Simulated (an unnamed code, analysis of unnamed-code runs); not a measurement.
Records of electronic-structure calculations.

## KPF6 (R-3):P_i (+1), core-level shifts

The cell holds 65 atoms: 8 K, 9 P and 48 F. Cell: a = 9.659 Å, b = 9.659 Å, c = 9.659 Å, α = 98.2°, β = 98.2°, γ = 98.2°. It derives from KPF6 (space group R-3). Nearest the centre at fractional (0.067, 0.297, 0.188): P65 at 0.81 Å, F3 at 1.34 Å, F40 at 2.12 Å, F5 at 2.31 Å, K1 at 2.58 Å, F38 at 2.96 Å, P18 at 3.01 Å, F12 at 3.02 Å. The cell carries charge +2.

* method: plane-wave PAW DFT, PBEsol; single point of a charged defect supercell with a full core hole on one atom; PAW set soft_1 (and 1 further level or step)
* program: the unnamed code and analysis of the unnamed code runs 0.2.0
* settings of one run: cutoff 420 eV, 1×1×1 k-mesh, smearing width 0.01 eV, host energy dense -883.089 eV/atom, host miss at planned k 0.000732088 eV/atom, planned k 1x1x1 Gamma-centred, distance 2.579 Å, PAW set soft 1, cell from the host's, relaxed in a run of its own
* cost: 8 runs, 3.1 min in all on 4 threads of Arm Neoverse V1, shared host (the runs of this entry)
* notes: The cell carries charge +2 in a uniform background. One k-point samples the zone, so gaps and level spacings can miss the band edges. What this leaves open: sampling at the zone centre alone can move energies of charged and open-shell states by tenths of an eV or more in cells of this size; PBEsol makes the gap too small and tends to spread out bound carriers.
* shift of P 2p on P65, 0.8 Å from the centre: -3.90 eV
* shift of K 2p on K1, 2.6 Å from the centre: -0.56 eV
* shift of F 1s on F3, 1.3 Å from the centre: +0.26 eV
* shift of F 1s on F40, 2.1 Å from the centre: -0.24 eV

The largest shift is -3.90 eV, on P65: a lower binding energy, as for an atom that has gained charge or whose hole is screened by the defect's electrons. Total-energy differences hold the final-state screening. The far atom is only some ångströms off, so it stands for the bulk roughly; holes see their images.

[Hosts, paths, dates, database ids (printed as entryN), source tags and the programs' standing remarks are cut or masked in the printed files.]
